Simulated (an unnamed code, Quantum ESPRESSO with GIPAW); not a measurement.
**Shieldings and field gradients in CaCl2 (Hydrophilite)**

The task is to compute the NMR parameters of CaCl2 (Hydrophilite) site by site.

Method: DFT, PBEsol, plane-wave PAW (pslibrary 1.0.0 recipes), scalar-relativistic, GIPAW; a patched development version of the program, in Quantum ESPRESSO with GIPAW 8.0dev (patched build).

## Step 1: Set-up

It takes space group Pnnm (No. 58, orthorhombic). Conventional cell: a = 6.240 Å, b = 6.430 Å, c = 4.200 Å, α = 90.00°, β = 90.00°, γ = 90.00°. Nearest to Ca lie 6 Cl at 2.74 Å. Cl has 3 Ca at 2.74 Å nearest. Farther neighbours and most contacts between anions are not listed.

The cell is an entry of the Crystallography Open Database; it need not be the form that is stable at ambient conditions.

This structure had its atoms relaxed beforehand (DFT, PBEsol, plane-wave PAW (pslibrary 1.0.0 recipes), Quantum ESPRESSO with GIPAW), starting from the database entry, since shieldings follow bond lengths closely.

## Step 2: Ground state

GIPAW is a response on top of the ground state, so the wavefunctions come first. Their errors pass straight into the induced current, hence the tight threshold. No empty states are asked for: the response is solved without them. The mesh has a spacing of 0.38 Å⁻¹ at most. The PAW files were made with ld1.x from the pslibrary 1.0.0 recipes, with GIPAW reconstruction switched on.

scf.in reads:

```
&control
  calculation = 'scf'
  prefix = 'x'
  outdir = './tmp/'
  pseudo_dir = './'
/
&system
  ibrav = 0
  nat = 6
  ntyp = 2
  ecutwfc = 55
  ecutrho = 330
  nbnd = 24
/
&electrons
  conv_thr = 1.0d-10
  mixing_beta = 0.7
  electron_maxstep = 100
/
ATOMIC_SPECIES
  Ca 40.078 Ca.pbesol-spn-kjpaw_psl.1.0.0-gipaw.UPF
  Cl 35.450 Cl.pbesol-n-kjpaw_psl.1.0.0-gipaw.UPF
CELL_PARAMETERS angstrom
  6.24000000 0.00000000 0.00000000
  0.00000000 6.43000000 0.00000000
  0.00000000 0.00000000 4.20000000
ATOMIC_POSITIONS crystal
  Ca 0.50000000 0.50000000 0.50000000
  Ca 0.00000000 0.00000000 0.00000000
  Cl 0.22017106 0.82888582 0.50000000
  Cl 0.77982894 0.17111418 0.50000000
  Cl 0.72017106 0.67111418 0.00000000
  Cl 0.27982894 0.32888582 -0.00000000
K_POINTS automatic
  3 3 4 0 0 0
```

Launch:

```console
$ mpirun -np 4 pw.x -nk 4 -in scf.in > scf.out
```

Output:

```text
using ibrav=0 with symmetry is DISCOURAGED, use correct ibrav instead

     bravais-lattice index     =            0
     lattice parameter (alat)  =      11.7919  a.u.
     unit-cell volume          =    1137.2121 (a.u.)^3
     number of atoms/cell      =            6
     number of atomic types    =            2
     number of electrons       =        48.00
     number of Kohn-Sham states=           24
     kinetic-energy cutoff     =      55.0000  Ry
     charge density cutoff     =     330.0000  Ry
     scf convergence threshold =      1.0E-10
     mixing beta               =       0.7000
     number of iterations used =            8  plain     mixing
     Exchange-correlation= SLA-PW-PSX-PSC
                           (   1   4  10   8   0   0   0)
[...]
Ca               10.00    40.07800     Ca( 1.00)
     Cl                7.00    35.45000     Cl( 1.00)

      8 Sym. Ops., with inversion, found ( 4 have fractional translation)
[...]
number of k points=    12
[...]
Dense  grid:   114939 G-vectors     FFT dimensions: (  72,  72,  48)

     Smooth grid:    62679 G-vectors     FFT dimensions: (  60,  60,  40)

     Check: negative core charge=   -0.000001

     Initial potential from superposition of free atoms

     starting charge      47.9908, renormalised to      48.0000
     Starting wfcs are   32 randomized atomic wfcs

     Self-consistent Calculation

     iteration #  1     ecut=    55.00 Ry     beta= 0.70
     Davidson diagonalization with overlap
     ethr =  1.00E-02,  avg # of iterations =  2.0

     Threshold (ethr) on eigenvalues was too large:
     Diagonalizing with lowered threshold

     Davidson diagonalization with overlap
     ethr =  4.56E-04,  avg # of iterations =  6.8

     total energy              =    -576.23593685 Ry
     estimated scf accuracy    <       0.14227829 Ry

     iteration #  2     ecut=    55.00 Ry     beta= 0.70
     Davidson diagonalization with overlap
     ethr =  2.96E-04,  avg # of iterations =  5.5

     total energy              =    -576.29281618 Ry
     estimated scf accuracy    <       0.03468613 Ry

     iteration #  3     ecut=    55.00 Ry     beta= 0.70
[...]
total energy              =    -576.29996786 Ry
     estimated scf accuracy    <       0.00237583 Ry

[...]
total energy              =    -576.30352677 Ry
[...]
iteration # 13     ecut=    55.00 Ry     beta= 0.70
     Davidson diagonalization with overlap
     ethr =  7.30E-12,  avg # of iterations =  1.4

     total energy              =    -576.30352677 Ry
     estimated scf accuracy    <          2.2E-09 Ry

     iteration # 14     ecut=    55.00 Ry     beta= 0.70
     Davidson diagonalization with overlap
     ethr =  4.57E-12,  avg # of iterations =  4.9

     End of self-consistent calculation
     [one-electron energies left out]

!    total energy              =    -576.30352677 Ry
     total all-electron energy =     -6405.742495 Ry
     estimated scf accuracy    <          5.0E-12 Ry

     The total energy is the sum of the following terms:
     one-electron contribution =     -99.81667145 Ry
     hartree contribution      =      66.59861380 Ry
     xc contribution           =     -67.04782460 Ry
     ewald contribution        =    -182.69918984 Ry
     one-center paw contrib.   =    -293.33845467 Ry

     convergence has been achieved in  14 iterations
[...]
JOB DONE.
```

It converged in 14 cycles to an estimated accuracy of 5e-12 Ry, on 12 irreducible k-points.

## Step 3: Shieldings

A uniform field breaks periodicity, so gipaw.x applies it as a wave of small q and takes the limit. It solves for the first-order states, builds the induced current and gets the field at each nucleus by Biot–Savart; the PAW spheres add what the smooth waves miss near the nuclei. pawproj makes the reconstruction use the PAW data sets' own projectors.

nmr.in reads:

```
&inputgipaw
  job = 'nmr'
  prefix = 'x'
  tmp_dir = './tmp/'
  restart_mode = 'from_scratch'
  verbosity = 'low'
  q_gipaw = 0.01
  spline_ps = .true.
  conv_threshold = 1.0d-11
  use_nmr_macroscopic_shape = .false.
  pawproj(1) = .true.
  pawproj(2) = .true.
/
```

Launch:

```console
$ mpirun -np 4 gipaw.x -in nmr.in > nmr.out
```

Output:

```text
[banner, memory and clock lines left out]
[a note of our patched build left out]

     Parallelizing q-star over 1 images

     IMPORTANT: XC functional enforced from input :
     Exchange-correlation= PBESOL
                           (   1   4  10   8   0   0   0)
     Any further DFT definition will be discarded
     Please, verify this is what you really want

     Check: negative core charge=   -0.000001
[...]
projs nearly linearly dependent: l=0  n1,n2= 1, 2  s=  0.99168239
[...]
alpha_pv=     76.3754 eV

     spline_ps is .false., expect some extrapolation errors

     q-space interpolation up to    66.00 Rydberg

     GIPAW job: nmr
     NMR macroscopic correction: no
[...]
Computing the magnetic susceptibility     isolve=0    ethr=  0.1000E-10
     Starting from scratch
     k-point #    1 of    12      pool #  1
[...]
End of magnetic susceptibility calculation

     f-sum rule (1st term):
           -51.4395          0.0000          0.0000
             0.0000        -51.4397          0.0000
             0.0000          0.0000        -51.4559

     f-sum rule (2nd term):
            -1.1344          0.0000          0.0000
             0.0000         -1.1338          0.0000
             0.0000          0.0000         -1.1352

     f-sum rule (should be   -52.5732):
           -52.5740          0.0000          0.0000
             0.0000        -52.5735          0.0000
             0.0000          0.0000        -52.5911

[... susceptibilities left out ...]
     Contributions to the NMR chemical shifts: -------------------------------

     Macroscopic shape contribution in ppm:                    0.00
             0.0000          0.0000          0.0000
             0.0000          0.0000          0.0000
             0.0000          0.0000          0.0000

     Core contribution in ppm:

     Atom  1  Ca  pos: (  0.500000  0.515224  0.336538)  core sigma:        1264.01
     Atom  2  Ca  pos: (  0.000000  0.000000  0.000000)  core sigma:        1264.01
     Atom  3  Cl  pos: (  0.220171  0.854124  0.336538)  core sigma:        1049.87
     Atom  4  Cl  pos: (  0.779829  0.176324  0.336538)  core sigma:        1049.87
     Atom  5  Cl  pos: (  0.720171  0.691549  0.000000)  core sigma:        1049.87
     Atom  6  Cl  pos: (  0.279829  0.338900  0.000000)  core sigma:        1049.87

     Bare contribution in ppm:

     Atom  1  Ca  pos: (  0.500000  0.515224  0.336538)  bare sigma:          85.81
[...]
Atom  2  Ca  pos: (  0.000000  0.000000  0.000000)  bare sigma:          85.81
[...]
Atom  3  Cl  pos: (  0.220171  0.854124  0.336538)  bare sigma:          63.30
[...]
Atom  4  Cl  pos: (  0.779829  0.176324  0.336538)  bare sigma:          63.30
[...]
Atom  5  Cl  pos: (  0.720171  0.691549  0.000000)  bare sigma:          63.30
[...]
Atom  6  Cl  pos: (  0.279829  0.338900  0.000000)  bare sigma:          63.30
[...]
Diamagnetic contribution in ppm:

     Atom  1  Ca  pos: (  0.500000  0.515224  0.336538)  dia sigma:          -3.48
[...]
Atom  2  Ca  pos: (  0.000000  0.000000  0.000000)  dia sigma:          -3.48
[...]
Atom  3  Cl  pos: (  0.220171  0.854124  0.336538)  dia sigma:          -7.92
[...]
Atom  4  Cl  pos: (  0.779829  0.176324  0.336538)  dia sigma:          -7.92
[...]
Atom  5  Cl  pos: (  0.720171  0.691549  0.000000)  dia sigma:          -7.92
[...]
Atom  6  Cl  pos: (  0.279829  0.338900  0.000000)  dia sigma:          -7.92
[...]
Paramagnetic contribution in ppm:

     Atom  1  Ca  pos: (  0.500000  0.515224  0.336538)  para sigma:        -596.90
[...]
Atom  2  Ca  pos: (  0.000000  0.000000  0.000000)  para sigma:        -596.90
[...]
Atom  3  Cl  pos: (  0.220171  0.854124  0.336538)  para sigma:        -529.86
[...]
Atom  4  Cl  pos: (  0.779829  0.176324  0.336538)  para sigma:        -529.86
[...]
Atom  5  Cl  pos: (  0.720171  0.691549  0.000000)  para sigma:        -529.86
[...]
Atom  6  Cl  pos: (  0.279829  0.338900  0.000000)  para sigma:        -529.86
[...]
Paramagnetic US occ-occ contribution in ppm:

     Atom  1  Ca  pos: (  0.500000  0.515224  0.336538)  para_oo sigma:          -1.20
[...]
Atom  2  Ca  pos: (  0.000000  0.000000  0.000000)  para_oo sigma:          -1.20
[...]
Atom  3  Cl  pos: (  0.220171  0.854124  0.336538)  para_oo sigma:           1.61
[...]
Atom  4  Cl  pos: (  0.779829  0.176324  0.336538)  para_oo sigma:           1.61
[...]
Atom  5  Cl  pos: (  0.720171  0.691549  0.000000)  para_oo sigma:           1.61
[...]
Atom  6  Cl  pos: (  0.279829  0.338900  0.000000)  para_oo sigma:           1.61
[...]
Paramagnetic US L_R Q_R contribution in ppm:

     Atom  1  Ca  pos: (  0.500000  0.515224  0.336538)  para_lq sigma:         278.31
[...]
Atom  2  Ca  pos: (  0.000000  0.000000  0.000000)  para_lq sigma:         278.31
[...]
Atom  3  Cl  pos: (  0.220171  0.854124  0.336538)  para_lq sigma:         148.21
[...]
Atom  4  Cl  pos: (  0.779829  0.176324  0.336538)  para_lq sigma:         148.21
[...]
Atom  5  Cl  pos: (  0.720171  0.691549  0.000000)  para_lq sigma:         148.21
[...]
Atom  6  Cl  pos: (  0.279829  0.338900  0.000000)  para_lq sigma:         148.21
[...]
Total NMR chemical shifts in ppm: ---------------------------------------
     (adopting the Simpson convention for anisotropy and asymmetry)-----------

     Atom  1  Ca  pos: (  0.500000  0.515224  0.336538)  Total sigma:        1026.56
          1016.7506        -19.3063          0.0000
           -17.6799       1020.2412         -0.0000
            -0.0000         -0.0000       1042.6789

     Ca      1    anisotropy:    -39.95    eta:    0.2105
[...]
Atom  2  Ca  pos: (  0.000000  0.000000  0.000000)  Total sigma:        1026.56
[... its tensor is left out ...]
     Atom  3  Cl  pos: (  0.220171  0.854124  0.336538)  Total sigma:         725.21
           726.1878        -95.1729          0.0000
           -94.0040        726.5876         -0.0000
             0.0000         -0.0000        722.8695

     Cl      3    anisotropy:    143.64    eta:    0.9510
[...]
Atom  4  Cl  pos: (  0.779829  0.176324  0.336538)  Total sigma:         725.21
[... its tensor is left out ...]
     Atom  5  Cl  pos: (  0.720171  0.691549  0.000000)  Total sigma:         725.21
[... its tensor is left out ...]
     Atom  6  Cl  pos: (  0.279829  0.338900  0.000000)  Total sigma:         725.21
[... its tensor is left out ...]
```

The f-sum rule is met to 0.018 of 52.6 (0.03 %). Converged shieldings require that this miss be small, but a small miss does not prove them.

From the symmetric part of each tensor, with principal values σ11 ≤ σ22 ≤ σ33: σ_iso is their mean, the span is σ33 − σ11 and the skew 3(σ_iso − σ22)/span. (gipaw.x prints an anisotropy in another convention.)

| site | atom no. | atoms in cell | σ_iso (ppm) | span (ppm) | skew |
| --- | --- | --- | --- | --- | --- |
| Ca | 1 | 2 | 1027 | 43 | -0.74 |
| Cl | 3 | 4 | 725.2 | 189.2 | 0.04 |

The macroscopic shape term is switched off. For a spherical sample the valence susceptibility of this run would add about 9 ppm to every site, a rough estimate, since the susceptibility converges slowly and lacks part of the PAW terms. Differences within the crystal don't depend on it, but shieldings of different compounds can't be compared to better than a few ppm without it.

In this run the largest span is that of Cl (site symmetry m), with principal values 631.8, 722.9 and 821.0 ppm.

## Step 4: Quadrupolar couplings

43Ca and 35Cl have a quadrupole moment, which couples to the field gradient and broadens the lines. The gradient is a property of the ground-state density and needs no response; it is taken from a second code that counts the whole PAW charge. C_Q = eQV_zz/h, with Q = -0.0408 barn for 43Ca, -0.08112 barn for 35Cl.

This step: DFT, PBEsol, plane-wave PAW, default files (PAW set soft_2), scalar-relativistic, field gradients (unnamed code), on the same atoms.

input.yaml reads:

```yaml
crystal:
  lattice:
    - [6.24, 0.0, 0.0]
    - [0.0, 6.43, 0.0]
    - [0.0, 0.0, 4.2]
  atoms:
    - { symbol: Ca, position: [0.5, 0.5, 0.5] }
    - { symbol: Ca, position: [0.0, 0.0, 0.0] }
    - { symbol: Cl, position: [0.2201710635, 0.8288858199, 0.5] }
    - { symbol: Cl, position: [0.7798289365, 0.1711141801, 0.5] }
    - { symbol: Cl, position: [0.7201710635, 0.6711141801, 0.0] }
    - { symbol: Cl, position: [0.2798289365, 0.3288858199, 0.0] }
kpoints:
  mp_grid: { grid: [3, 3, 4] }
scf:
  occupations: { method: fixed }
hamiltonian:
  xc: pbesol
  pseudopotentials: { kind: paw, frozen_core: stored }
output:
  forces: false
  stress: false
  efg: { quadrupole_moments_barn: { Ca: -0.0408, Cl: -0.08112 } }
```

Launch:

```console
$ dft run input.yaml --threads 4 --pin off --max-ram 8192MiB --backend cpu --events-out ev --progress --plain --runs-dir out
```

Output:

```text
[... set-up, SCF cycles and energies left out ...]
--- PAW observables at the nuclei: V_zz in 10²¹ V/m², potentials from the cell's mean, atoms counted from 1 ---
  atom   1  Ca V_zz =    -0.883536   η = 0.8908   by run symmetry: allowed   C_q = +0.8716 MHz
  atom   2  Ca V_zz =    -0.883536   η = 0.8908   by run symmetry: allowed   C_q = +0.8716 MHz
  atom   3  Cl V_zz =    -5.100285   η = 0.3994   by run symmetry: allowed   C_q = +10.0041 MHz
  atom   4  Cl V_zz =    -5.100285   η = 0.3994   by run symmetry: allowed   C_q = +10.0041 MHz
  atom   5  Cl V_zz =    -5.100285   η = 0.3994   by run symmetry: allowed   C_q = +10.0041 MHz
  atom   6  Cl V_zz =    -5.100285   η = 0.3994   by run symmetry: allowed   C_q = +10.0041 MHz
[the lines on potentials at the nuclei are left out]
```

Elapsed: 1.5 s, on 4 threads; peak memory 0.37 GiB.

Among nuclei of half-integer spin the second-order effect is largest for 35Cl on Cl (spin 3/2, C_Q 10.00 MHz): at 9.4 T it moves the centre of gravity of the MAS line by -1710 ppm from δ_iso, and by a quarter of that at twice the field, by δ_Q = −(3/40)(C_Q/ν0)²(1 + η²/3)[I(I+1) − 3/4]/[I²(2I−1)²] × 10⁶ ppm with ν0 = 39.3 MHz. A line so broad is out of reach of MAS and is recorded static.

## Step 5: NMR parameters by site

Spectra are read against a reference compound, and shifts rise as shieldings fall. A slope other than one corrects for the functional's tendency to overstate or understate differences of shielding.

To turn shieldings into shifts, lines fitted to measured solids are used. 43Ca: δ = (1119 − σ) / 1.205, zero at aqueous Ca2+, fitted to 4 measured values, from CaCrO4, Ca(OH)2, CaSO4·2H2O and CaO, with a scatter of 3.1 ppm r.m.s. (this compound left out), with σ taken with the shape term of a sphere (8.6 ppm here). Kinds of site that fitted badly were split off after the misses were seen, so the scatter is that of the points kept.

Covalently bonded atoms count as neighbours within 1.18 times the sum of their radii. Otherwise a cation's neighbours lie within 1.2 times its shortest bond (1.3 for large cations, each anion's radius taken off where they differ), and an anion's are the cations that count it.

| site | atom no. | atoms in cell | surroundings | bonds (Å) | δ_iso (ppm) | C_Q (MHz) | η_Q |
| --- | --- | --- | --- | --- | --- | --- | --- |
| Ca | 1 | 2 | CaCl6 | 2.741 | 70 | 0.87 | 0.89 |
| Cl | 3 | 4 | bound to Ca3 | 2.741 | - | 10.00 | 0.40 |

Simulated spectrum: 43Ca static powder, 7.05 T (20.2 MHz), central transition to second order, lines broadened by 3 ppm; rigid lattice, with dipolar and J couplings and satellite transitions left out.

δ (ppm), intensity and a bar:
```
    110.1       0.00 
    107.6       0.00 
    105.0       0.00 
    102.4       0.00 
    100.1       0.00 
     97.5       0.02 #
     94.9       0.12 ###
     92.5       0.15 #####
     90.0       0.17 #####
     87.4       0.19 ######
     85.0       0.21 ######
     82.4       0.24 #######
     79.9       0.29 #########
     77.3       0.48 ##############
     74.9       0.75 ######################
     74.1       0.76 #######################
     72.4       0.67 ####################
     69.8       0.54 ################
     67.4       0.50 ###############
     64.8       0.48 ##############
     62.3       0.49 ###############
     59.9       0.60 ##################
     57.3       0.92 ###########################
     55.9       1.00 ##############################
     54.7       0.92 ############################
     52.2       0.69 #####################
     49.8       0.59 ##################
     47.2       0.52 ################
     44.7       0.46 ##############
     42.3       0.33 ##########
     39.7       0.06 ##
     37.1       0.01 
     34.8       0.01 
     32.2       0.00 
     29.6       0.00 
     27.2       0.00
```

Most prominent maxima (ppm: height): 74.1: 0.76, 55.9: 1.00.

Simulated spectrum: 35Cl static powder, 20 T (83.5 MHz), central transition to second order, lines broadened by 51 ppm; the axis counts ppm from the isotropic position of Cl, as −Δσ; rigid lattice, with dipolar and J couplings and satellite transitions left out.

| offset (ppm) | intensity |
| --- | --- |
| 1170 | 0.00 |
| 1072 | 0.00 |
| 974 | 0.00 |
| 877 | 0.11 |
| 787 | 0.34 |
| 689 | 0.38 |
| 592 | 0.44 |
| 502 | 0.53 |
| 404 | 1.00 |
| 307 | 0.65 |
| 217 | 0.54 |
| 119 | 0.59 |
| 21 | 0.59 |
| -76 | 0.57 |
| -166 | 0.57 |
| -264 | 0.57 |
| -361 | 0.60 |
| -451 | 0.63 |
| -549 | 0.71 |
| -647 | 0.95 |
| -662 | 0.99 |
| -737 | 0.76 |
| -834 | 0.64 |
| -932 | 0.56 |
| -1029 | 0.51 |
| -1119 | 0.48 |
| -1217 | 0.46 |
| -1314 | 0.43 |
| -1404 | 0.41 |
| -1502 | 0.39 |
| -1600 | 0.37 |
| -1690 | 0.08 |
| -1787 | 0.00 |
| -1885 | 0.00 |
| -1975 | 0.00 |

Most prominent maxima (ppm: height): 404: 1.00, -662: 0.99.

## Step 6: Other settings and structures

Each row names what was changed: another mesh tests the sampling of the zone; another functional shows how far the paramagnetic term hangs on the exchange-correlation form; another cutoff tests the basis.

Changes of σ_iso (ppm) against the run above (PBEsol, cutoffs 55 and 330 Ry, mesh 3×3×4). A run is marked as doubtful where the f-sum miss passes 0.015 electrons, or that much for each three atoms in larger cells (with Tl, Pb, Hg, Bi or Sn a third of that, or a mesh spacing over 0.26 Å⁻¹), or where the susceptibility is unphysically large.

| run | f-sum miss | Ca | Cl |
| --- | --- | --- | --- |
| mesh 4×4×6 | 0.0013 | +0.7 | +2.5 |
| LDA | 0.021 | -24.3 | -35.9 |
| cutoffs 40 and 280 Ry (coarse on purpose) | 0.016 | -12.2 | +0.2 |
| mesh 2×2×3 (marked) | 0.098 | -6.8 | -19.4 |
| Wu-Cohen | 0.017 | +1.0 | +1.4 |

The largest move is -35.9 ppm, on Cl, from LDA.

## Step 7: What came out

| Quantity | Value |
| --- | --- |
| 43Ca shift | 70 ppm |
| 43Ca size of C_Q | 0.87 MHz |
| 35Cl shielding without shape term | 725.2 ppm |
| 35Cl size of C_Q | 10.00 MHz |

In words: 43Ca has one site (CaCl6), with isotropic shift 70 ppm and C_Q 0.87 MHz. Going to mesh 4×4×6 changes no isotropic shielding by more than 2.5 ppm, a first measure of the error left in that respect. A higher cutoff was not carried through on these files. The run with cutoffs 40 and 280 Ry is off by 12 ppm on Ca. The largest change with the functional is 35.9 ppm in absolute shielding; part of that drops out once each functional has its own reference line. This build of gipaw.x prints that it is not audited and that its numbers are no references by themselves. It also reports spline_ps as false although the input sets it; why was not traced. The field gradients use PAW files made for PBE.

[Banner, clock, file and message-heading lines were taken out of the pw.x and gipaw.x logs.]

[Logs are printed without paths, hosts, clocks, repeated set-up lines and the standing remarks that a program may print on its own settings, such as how far it seeks lower states.]

[Hosts, paths, dates, database ids (printed as entryN), source tags and the programs' standing remarks are cut or masked in the printed files.]

[Where no reference line passes its bar on scatter, no shift is given, so a measured shift of this compound may stand uncompared.]
